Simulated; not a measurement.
**From PBE to G0W0: CdTe (F-43m)**

How far does one-shot GW move the PBE gap of CdTe (F-43m)?

Main program and level: unnamed code; PBE, then G0W0 on it, plane waves, PAW.

**Experimental background.**

- Gap 1.32 ± 0.02 eV: direct optical gap from Tauc analysis, 2.5 h deposition; UV-vis diffuse reflectance; film (electrodeposited 2.5 h on FTO, nearly stoichiometric) (“Electrodeposition of CdTe Thin Films for Solar Energy Water Splitting”, 2020, pmc:7177234).

- Gap 1.592 eV: near-band-edge L1 bound-exciton energy extrapolated to 0 K (Varshni), slightly below the true gap; temperature-dependent photoluminescence; 0 K; bulk crystal (vertical Bridgman single crystal) (“Photoluminescence characteristics of Cd1-xMnxTe single crystals grown by the vertical Bridgman method”, 2012, pmc:3275455).

- Gap 1.48 ± 0.02 eV: direct optical gap from Tauc analysis, 1.5 h deposition; UV-vis diffuse reflectance; film (electrodeposited 1.5 h on FTO, Te-rich) (“Electrodeposition of CdTe Thin Films for Solar Energy Water Splitting”, 2020, pmc:7177234).

**1. The structure**

Symmetry: F-43m, No. 216, cubic system. Conventional cell: a = 6.480 Å, b = 6.480 Å, c = 6.480 Å, α = 90.00°, β = 90.00°, γ = 90.00°. Nearest to Cd lie 4 Te at 2.81 Å. Nearest to Te lie 4 Cd at 2.81 Å. Farther neighbours and most contacts between anions are not listed.

Coordinates:

```cif
data_structure
_symmetry_space_group_name_H-M 'P 1'
_symmetry_Int_Tables_number 1
_cell_length_a 4.5821
_cell_length_b 4.5821
_cell_length_c 4.5821
_cell_angle_alpha 60.000
_cell_angle_beta 60.000
_cell_angle_gamma 60.000
_cell_volume 68.02
loop_
_atom_site_label
_atom_site_type_symbol
_atom_site_fract_x
_atom_site_fract_y
_atom_site_fract_z
_atom_site_occupancy
Cd1 Cd 0.00000 0.00000 0.00000 1
Te2 Te 0.25000 0.25000 0.25000 1
```

The cell and positions come from the Crystallography Open Database and are kept as given unless a step says otherwise. Spin-orbit coupling is left out unless a step names it. The default PAW set here is soft_2. Its files were made with PBE.

**2. Bands along the symmetry lines**

The cheap functional maps the bands first; the places of the edges decide which points the dearer methods must see.

This step: DFT, PBE, plane waves, PAW.

input.yaml

```yaml
crystal:
  lattice:
    - [0.0, 3.24, 3.24]
    - [3.24, 0.0, 3.24]
    - [3.24, 3.24, 0.0]
  atoms:
    - { symbol: Cd, position: [0.0, 0.0, 0.0] }
    - { symbol: Te, position: [0.25, 0.25, 0.25] }
kpoints:
  mp_grid: { grid: [6, 6, 6] }
  band_path:
    path:
      - [[0.0, 0.0, 0.0], [-0.5, -0.5, 0.0], [-0.375, -0.375, 0.25]]
      - [[-0.375, 0.0, 0.375], [0.0, 0.0, 0.0], [0.0, 0.0, 0.5], [-0.5, -0.25, 0.25], [-0.5, -0.5, 0.0]]
    npoints: 10
hamiltonian:
  xc: pbe
scf:
  occupations: { method: fermi_dirac, width: 0.02 }
  n_extra_bands: 4
output:
  eigenvalues: true
  write_density: true
  write_potential: true
  elf: true
  volumetric_format: npy
```

Launch:

```sh
$ dft run input.yaml --threads 3 --pin off --max-ram 92160MiB --backend cuda --events-out ev --progress --plain --runs-dir out --devices 1 --max-vram 13GiB  # rebuilt from the run's record
```

Numbers of over 12 decimals in the logs are rounded to 6 here.

The program printed:

```text
scf.n_extra_bands = 4 over 18 filled bands (N_el = 36.0): the run solves 22 bands
GPUs: using 1 of 1 available (devices: 1).
Engine: dft, x86_64-unknown-linux-gnu
Pseudopotentials: kind: paw
Pseudopotential: Cd, paw, valence charge 20, recommended cutoff 420 eV (normal), Cd.paw
Pseudopotential: Te, paw, valence charge 16, recommended cutoff 420 eV (normal), Te.paw
Functional definition: PBE
  parameter kappa = 0.804
  parameter beta = 0.066725
  exchange = pbe_x(kappa = kappa, mu = beta*pi^2/3)
  correlation = pbe_c(beta = beta)
device memory: the entry about to start is reckoned to put 0.9 GiB on a device that reports 51.0 GiB free (of which the cap on the GPU budget leaves the run 13.0 GiB)
GPU FFT provider: cuFFT
GPU libraries: cuBLAS 13.8.2, cuFFT 12.4.0, cuSOLVER 12.3.4
Crystal: 2 atoms, lattice volume = 68.024 Å³
Basis set: ecut = 420 eV, 1363 PW (Γ)
Bands: 22, of which v1, the nominal top of the filled ones, is band 18 counted from 1 (17 counted from 0)
Symmetry: 24 space group operations
Space group: F-43m (ITA 216), of the structure as read, at distance tolerance 4.1e-5 Å
k-points: 16 of 216 (time reversal used)
Non-local potential: Cd, projectors of the file, l = 0: 3, l = 1: 2, l = 2: 2, l = 3: 1
Non-local potential: Te, projectors of the file, l = 0: 2, l = 1: 2, l = 2: 2, l = 3: 2
PAW form: soft (Blöchl's): semilocal exchange-correlation on the pseudo side does not see the compensation charge
PAW one-centre angular grid: Cd, 590 points (default); XC on 64 Gauss nodes
PAW one-centre angular grid: Te, 590 points (default); XC on 64 Gauss nodes
Initial density: superposition of atomic densities (neutral atoms: chi_scale 0, normalization atom), corrected by the library's trained network
Initial wavefunctions: pseudopotential atomic-orbital guess
GPU buffer pool allocated for 32768 grid points (all kernels)
GPU transforms: local potential and band sums: pruned to the plane-wave sphere, on 30×32×32
Functional: x = pbe(κ = 0.804, μ = 0.219515), c = pbe(β = 0.066725)
SCF iter   1: F=—  HF=-15235.299541 eV  |F-HF|=—  |Δ(HF+E_count)|=         —  Δρ=1.33e-3  dr2=2.98e-3  ethr=1.77e-3  ⟨swp⟩=6.4  Hψ=1695  notcnv=0
preconditioner: auto → none  [insulator: Δε(μ)=0.753 eV  Ē_g=11.418 eV  σ=0.020 eV  W_gap=1.00  n_scr=14 (ndim 8)  ℏωp=19.1 eV  f_vac=0.191  D(μ)=0.00/eV (n_scr^D=0)  ε∞_Penn≈3.8]
SCF iter   2: F=—  HF=-15235.298624 eV  |F-HF|=—  |Δ(HF+E_count)|=   9.17e-4  Δρ=5.14e-4  dr2=1.88e-4  ethr=8.28e-6  ⟨swp⟩=2.6  Hψ=703  notcnv=0
SCF iter   3: F=—  HF=-15235.298799 eV  |F-HF|=—  |Δ(HF+E_count)|=   1.75e-4  Δρ=1.96e-4  dr2=2.73e-5  ethr=5.23e-7  ⟨swp⟩=2.9  Hψ=645  notcnv=0
SCF iter   4: F=—  HF=-15235.299521 eV  |F-HF|=—  |Δ(HF+E_count)|=   7.22e-4  Δρ=6.82e-5  dr2=3.42e-6  ethr=7.59e-8  ⟨swp⟩=2.0  Hψ=490  notcnv=0
SCF iter   5: F=—  HF=-15235.299531 eV  |F-HF|=—  |Δ(HF+E_count)|=   1.05e-5  Δρ=1.69e-5  dr2=1.49e-7  ethr=9.51e-9  ⟨swp⟩=2.0  Hψ=496  notcnv=0
SCF iter   6: F=-15235.299532 eV  HF=-15235.299532 eV  |F-HF|=5.25e-9  |Δ(HF+E_count)|=   7.66e-7  Δρ=2.00e-6  dr2=1.93e-9  ethr=2.78e-10  ⟨swp⟩=4.8  Hψ=1259  notcnv=0
SCF 1 converged in 6 iterations: F = -15235.299532 eV  dr2 = 1.93e-9
  greatest PAW one-centre occupation: 1.000 electrons in one spin orbital (limit 2), on the Cd atom at site 0 (counted from 0), in its partial waves of l = 0
device memory: the entry about to start is reckoned to put 1.4 GiB on a device that reports 50.9 GiB free (of which the cap on the GPU budget leaves the run 13.0 GiB)
NSCF: frozen V_eff on 62 k-points, pencils in batches of 32, up to order 100
SCF converged after 6 iterations
Free energy (F): -15235.299532 eV
Harris-Foulkes:  -15235.299532 eV  (|F-HF|=5.25e-9)
Internal energy: -15235.299532 eV  (E = F + TS)
E sigma→0 (E₀):  -15235.299532 eV
Fermi energy:    7.867322 eV
--- Per-component energies (eV) ---
  E_band       = -789.569583
  E_kinetic    = 685.797654
  E_local      = -5418.415722  (includes V_loc(G=0)·N_el)
  E_nonlocal   = -276.767210
  E_hartree    = 2733.170899
  E_xc         = -301.189994
  E_vxc        = -325.999525  (∫ρ·V_xc dr)
  E_paw        = -8745.870723  (= ΣΔE_a)
  E_vpaw       = -920.528411  (= ΣTr[D̂ρ^β])
  E_aug_tail   = -0.000149  (compensation charges beyond the density's cutoff)
  E_ewald      = -3912.024287
  E_smearing   = -0.000000  (= −TS)
  E_closure    = 0.000000  (closes the sum)
  Σ components = -15235.299532   (vs F -15235.299532, Δ=0.00e0)
--- Band table (eV; the first three rows and the last of 16) ---
  k-point 0: bands = [... 14 lower, -0.5505, 7.4702, 7.4702, 7.4702, 8.2425, 12.0872, 12.0872, 12.0872]
  k-point 1: bands = [... 14 lower, -0.5516, 5.7364, 7.2426, 7.2426, 9.3304, 12.2021, 12.4254, 12.4254]
  k-point 2: bands = [... 14 lower, -0.4480, 3.8935, 6.8616, 6.8616, 9.4033, 12.7123, 12.7123, 13.7302]
  k-point 15: bands = [... 14 lower, 0.0029, 3.2558, 5.2605, 5.3528, 11.1886, 11.2673, 14.1646, 14.4636]
```

Elapsed: 3.7 s, on 1 × NVIDIA H100 80GB HBM3 (shared by 6 runs) with 3 threads of AMD EPYC 7R13 (Zen 3), shared host; peak memory 0.96 GiB.

Reading the cycles: dr2 is the Hartree energy of the density residual (eV), the measure of convergence; HF is the Harris–Foulkes estimate of the energy, which meets the free energy F at convergence.

Numbers from this step:

```yaml
filled_bands: 18
gap: 0.7723 eV
valence_top_at: Γ
conduction_bottom_at: Γ
least_direct_gap: 0.7723 eV
```

The gap is direct, at Γ.

The electronic bands at the labelled points (eV, zero at the top of the highest nominally filled band):

| point | band 15 | band 16 | band 17 | band 18 | band 19 | band 20 | band 21 | band 22 |
| --- | --- | --- | --- | --- | --- | --- | --- | --- |
| Γ | -8.02 | 0.00 | 0.00 | 0.00 | 0.77 | 4.62 | 4.62 | 4.62 |
| halfway | -7.99 | -2.66 | -1.08 | -1.08 | 2.95 | 3.34 | 6.49 | 6.49 |
| X | -7.53 | -4.30 | -1.86 | -1.86 | 2.62 | 2.68 | 8.82 | 9.14 |
| halfway | -7.51 | -4.27 | -2.15 | -1.78 | 2.72 | 3.25 | 8.09 | 8.49 |
| U | -7.48 | -4.20 | -2.55 | -1.54 | 2.91 | 4.52 | 7.35 | 7.47 |
| jump to K | -7.48 | -4.20 | -2.55 | -1.54 | 2.91 | 4.52 | 7.35 | 7.47 |
| halfway | -7.96 | -3.01 | -1.49 | -0.45 | 2.83 | 4.89 | 5.33 | 5.45 |
| Γ | -8.02 | 0.00 | 0.00 | 0.00 | 0.77 | 4.62 | 4.62 | 4.62 |
| halfway | -8.02 | -2.72 | -0.43 | -0.43 | 1.99 | 5.17 | 5.17 | 5.37 |
| L | -7.67 | -4.42 | -0.77 | -0.77 | 1.82 | 5.21 | 5.21 | 7.07 |
| halfway | -7.57 | -4.23 | -2.06 | -1.26 | 3.24 | 4.61 | 5.99 | 7.20 |
| W | -7.45 | -4.18 | -2.32 | -2.19 | 4.26 | 4.69 | 5.57 | 6.32 |
| halfway | -7.49 | -4.25 | -2.10 | -2.04 | 3.32 | 3.32 | 7.46 | 7.56 |
| X | -7.53 | -4.30 | -1.86 | -1.86 | 2.62 | 2.68 | 8.82 | 9.14 |

The electronic bands as a text plot (rows in eV, shown from -8.0 to 4.6 only):

```
    4.4 |+++             ++      +++++++++            ++ +++
    3.8 |   +           +                               +   ++
    3.3 |    +++++     +   +++++                      ++     ++
    2.8 |    ++++++++++++++     ++                  ++         ++
    2.3 |   +                     ++        +      +
    1.7 |  +                        +    +++ ++++++
    1.2 | +                          +  +
    0.7 |+                            ++
    0.1 |**                         ******
   -0.4 | ***                   ******  * *****
   -0.9 |  * ***            **** ****    *     *******
   -1.4 |   *   **       ***    *         *         * ***
   -2.0 |    **   *******      *  **       *         **  ********
   -2.5 |      *        *******  *          *          ******
   -3.0 |       *               *            *
   -3.5 |        *             *              *
   -4.1 |         *************                *     ************
   -4.6 |                                       *****
   -5.1 |
   -5.6 |
   -6.2 |
   -6.7 |
   -7.2 |                                                ****
   -7.7 |      ******************            ************    ****
         Γ           X  U|K            Γ         L        W     X
```

Electrostatic potential energy in the ac plane of a cell with a along [110], b along [-110] and c along [001] of the cube at fractional y = 0.000, with atoms of Cd and Te within 0.2 Å of it. With pseudopotentials it is smooth inside the atoms' cores, unlike the true potential.

Values in eV, 10 rows by 16 columns, each cell a mean:
```
-18  -8   6   3   2   6  -2 -17 -18  -8   6   3   2   6  -2 -17
  0   5  -2   1   6  -5   5   1   0   5  -2   1   6  -5   5   1
 10   8  -6  17  21  -4   6  10  10   8  -6  17  21  -4   6  10
 12  10   1  -4  -2  -3   9  12  12  10   1  -4  -2  -3   9  12
 12  12  10   8   7  10  11  12  12  12  10   8   7  10  11  12
 12  12  12  12  11  12  12  12  12  12  12  12  11  12  12  12
 12  12  12  12  12  12  12  12  12  12  12  12  12  12  12  12
 10  11  11  12  12  12  11  10  10  11  11  12  12  12  11  10
 -6   3  10  12  12  11   6  -4  -6   3  10  12  12  11   6  -4
-19 -10   7  11  11   9  -4 -18 -19 -10   7  11  11   9  -4 -18
```
Columns run along a (9.2 Å; values clipped at the 3rd and 97th percentile), rows up along c (6.5 Å), edges of the conventional cell, whose origin can differ from the input's. Atoms in or near the plane, at fractional coordinates: Cd at (0.50, 0.00), Cd at (0.00, 0.00), Te at (0.75, 0.75), Te at (0.25, 0.75).

Valence density in the ac plane of a cell with a along [110], b along [-110] and c along [001] of the cube at fractional y = 0.000, with atoms of Cd and Te within 0.2 Å of it. It is the smooth field of the valence electrons, not physical close to the nuclei.

Values in e/Å³, 10 rows by 16 columns, each cell a mean:
```
11  2  0  0  0  0  1  8 11  2  0  0  0  0  1  8
 1  0  1  3  4  1  0  0  1  0  1  3  4  1  0  0
 0  0  1  9 12  2  0  0  0  0  1  9 12  2  0  0
 0  0  0  2  2  1  0  0  0  0  0  2  2  1  0  0
 0  0  0  0  0  0  0  0  0  0  0  0  0  0  0  0
 0  0  0  0  0  0  0  0  0  0  0  0  0  0  0  0
 0  0  0  0  0  0  0  0  0  0  0  0  0  0  0  0
 0  0  0  0  0  0  0  0  0  0  0  0  0  0  0  0
 1  0  0  0  0  0  0  1  1  0  0  0  0  0  0  1
15  2  0  0  0  0  1 11 15  2  0  0  0  0  1 11
```
Columns run along a (9.2 Å), rows up along c (6.5 Å), edges of the conventional cell, whose origin can differ from the input's. Atoms in or near the plane, at fractional coordinates: Cd at (0.50, 0.00), Cd at (0.00, 0.00), Te at (0.75, 0.75), Te at (0.25, 0.75).

**3. One-shot GW**

G0W0 replaces the xc potential by the self-energy, built once from these orbitals. Only a window of levels is corrected, while the sums run over the empty bands that the input names.

This step: G0W0 on PBE, plane waves, PAW.

input.yaml, the sections that differ from step 2:

```yaml
kpoints:
  mp_grid: { grid: [4, 4, 4] }
scf:
  occupations: { method: fixed }
gw:
  n_empty_bands: 436
  ecut_chi: 200.0
  qp_bands: [v2, c2]
  qp_kpoints: band_edges
  screening: { model: contour_deformation }
# crystal, hamiltonian: as in step 2
# output: removed
```

The program printed:

```text
GPUs: using 1 of 1 available (devices: 1).
[...]
GPU FFT provider: cuFFT
GPU libraries: cuBLAS 13.8.2, cuFFT 12.4.0, cuSOLVER 12.3.4
Crystal: 2 atoms, lattice volume = 68.024 Å³
Basis set: ecut = 420 eV, 1363 PW (Γ)
Bands: 22, of which v1, the nominal top of the filled ones, is band 18 counted from 1 (17 counted from 0)
Symmetry: 24 space group operations
[...]
k-points: 8 of 64 (time reversal used)
[...]
GPU buffer pool allocated for 32768 grid points (all kernels)
[...]
SCF iter   1: F=—  HF=-15235.242811 eV  |F-HF|=—  |Δ(HF+E_count)|=         —  Δρ=6.83e-4  dr2=5.87e-4  ethr=1.77e-3  ⟨swp⟩=4.9  Hψ=686  notcnv=0  defer=14
[...]
SCF iter   6: F=-15235.242963 eV  HF=-15235.242963 eV  |F-HF|=3.50e-9  |Δ(HF+E_count)|=   4.90e-7  Δρ=1.06e-6  dr2=1.16e-9  ethr=1.28e-10  ⟨swp⟩=4.6  Hψ=689  notcnv=0
SCF 1 converged in 6 iterations: F = -15235.242963 eV  dr2 = 1.16e-9
[...]
NSCF: frozen V_eff on 8 k-points
the band table was solved once the SCF had ended and its energy, with any forces and stress, was formed, with the checks that follow a solve (824 applications of the Hamiltonian). They found nothing against the state; the energy, forces and stress were not computed again (output.eigenvalues in the input reference)
[...]
G₀W₀ screening: q 1/8
[... further progress lines ...]
[...]
SCF converged after 6 iterations
Free energy (F): -15235.242963 eV
[...]
Internal energy: -15235.242963 eV  (E = F + TS)
E sigma→0 (E₀):  -15235.242963 eV
Fermi energy:    7.493305 eV
[...]
--- Band table (eV; the first three rows and the last of 8) ---
  k-point 0: bands = [... 14 lower, -0.5564, 7.4933, 7.4933, 7.4933, 8.2549, 12.0932, 12.0932, 12.0932]
  k-point 1: bands = [... 14 lower, -0.5568, 4.7640, 7.0639, 7.0639, 9.4755, 12.6447, 12.6447, 12.8540]
  k-point 2: bands = [... 14 lower, -0.1996, 3.0635, 6.7169, 6.7169, 9.3049, 12.6857, 12.6857, 14.5530]
  k-point 7: bands = [... 14 lower, 0.0230, 3.3010, 5.1687, 5.2940, 11.7422, 12.1727, 13.0480, 13.8033]
--- G₀W₀: contour deformation, 8 samples at zero and on the imaginary axis and 2 off it, 64 q-points, 436 empty bands' worth ---
  eigenvalues of the whole cell's RPA ε∞ on this k-mesh (on a slab, of 1 + 4πα/V) = 26.0732, 26.0732, 26.0732; static W/v taken at q = 0 is 0.038354
  bands read: the sum over 454 bands ends inside a degenerate multiplet in 2 slots, whose members it reads at an even weight; the widest, k=3: bands 454 to 455 (counted from 1) at 1/2 each
  gw.qp_kpoints: band_edges: 5 of 8 stored k-points solved, in 1 pass; an edge of the gap read off the rows below is read off those points alone
    valence top: of the k-points left out ik 5 came nearest to being solved in a further pass, in band 18 (counted from 1, as in the quasiparticle table): it holds the edge there only if its correction is more favourable than any solved in that band by at least 0.807 eV; those differ by 0.075 eV
    conduction bottom: of the k-points left out ik 4 came nearest to being solved in a further pass, in band 19 (counted from 1, as in the quasiparticle table): it holds the edge there only if its correction is more favourable than any solved in that band by at least 2.038 eV; those differ by 0.217 eV
    ik  band        ε_KS         Σx   Σc(E_QP)       V_xc       Z   E_QP_lin       E_QP  E_QP is
     0    17      7.4933   -17.9153     1.4124   -15.8818  0.7362     6.8353     6.8721  root
     0    18      7.4933   -17.9153     1.4124   -15.8818  0.7362     6.8353     6.8721  root
     0    19      8.2549    -9.3458    -3.9975   -13.3112  0.7580     8.2228     8.2228  root
     0    20     12.0932    -6.6148    -4.2318   -10.8472  0.7402    12.0938    12.0938  root
     1    17      7.0639   -17.2942     1.5161   -15.1350  0.7330     6.3783     6.4208  root
     1    18      7.0639   -17.2942     1.5161   -15.1350  0.7330     6.3783     6.4208  root
     1    19      9.4755    -8.7018    -4.0133   -12.6953  0.7522     9.4557     9.4556  root
     1    20     12.6447    -6.7352    -4.3710   -11.1138  0.7351    12.6523    12.6523  root
     2    17      6.7169   -16.9106     1.6363   -14.6120  0.7293     6.0062     6.0546  root
     2    18      6.7169   -16.9106     1.6363   -14.6120  0.7293     6.0062     6.0546  root
     2    19      9.3049    -8.3643    -3.9648   -12.3052  0.7548     9.2810     9.2809  root
     2    20     12.6857    -6.5003    -4.2887   -10.7698  0.7346    12.6665    12.6665  root
     3    17      6.4056   -16.4565     1.7038   -14.0845  0.7262     5.6861     5.7374  root
     3    18      6.4056   -16.4565     1.7038   -14.0845  0.7262     5.6861     5.7374  root
     3    19     10.4297    -8.8765    -4.0996   -12.9953  0.7444    10.4489    10.4488  root
     3    20     10.8230    -6.4731    -3.9437   -10.2715  0.7550    10.6786    10.6777  root
     6    17      5.6269   -15.6794     1.9959   -12.9877  0.7144     4.8665     4.9310  root
     6    18      5.6269   -15.6794     1.9959   -12.9877  0.7144     4.8665     4.9310  root
     6    19     10.0947    -5.9079    -3.6627    -9.3728  0.7620     9.8987     9.8970  root
     6    20     10.1631    -8.0919    -3.8903   -11.9388  0.7512    10.1199    10.1197  root
```

Elapsed: 13 s, on 1 × NVIDIA H100 80GB HBM3 (shared by 6 runs) with 3 threads; peak memory 1.5 GiB; 19 s of CPU time.

This step gave:

```yaml
bands_summed: 454
rpa_eps_infinity_on_this_mesh_eigenvalues: 26.07, 26.07, 26.07
plane_waves_in_the_screening_matrix: 411
q_points_in_the_mesh: 64
g0w0_gap_on_the_mesh: 1.351 eV
k_of_the_valence_top: 0, 0, 0
k_of_the_conduction_bottom: 0, 0, 0
starting_gap_on_the_mesh: 0.7616 eV
z_at_the_valence_top: 0.7362
z_at_the_conduction_bottom: 0.7580
least_direct_g0w0_gap_on_the_computed_points: 1.351 eV
```

The gap on the mesh goes from 0.76 eV to 1.35 eV, a correction of +0.59 eV. Between the two edge states, bare exchange in place of the xc potential would open the gap by 6.00 eV, and correlation takes back 5.41 eV.

(Continued in part 2 of 2.)

[Paths, hosts, dates, memory and timing lines, banners, echoed tables and standing remarks are left out of the program output.]

[Logs are printed without paths, hosts, clocks, repeated set-up lines and the standing remarks that a program may print on its own settings, such as how far it seeks lower states.]

[Runs of the session that timed out or met a known fault of the program may be left out.]

[Cells called generated may have been cut or substituted from an entry of the Crystallography Open Database or the Materials Project.]

[Hosts, paths, dates, database ids (printed as entryN), source tags and the programs' standing remarks are cut or masked in the printed files.]
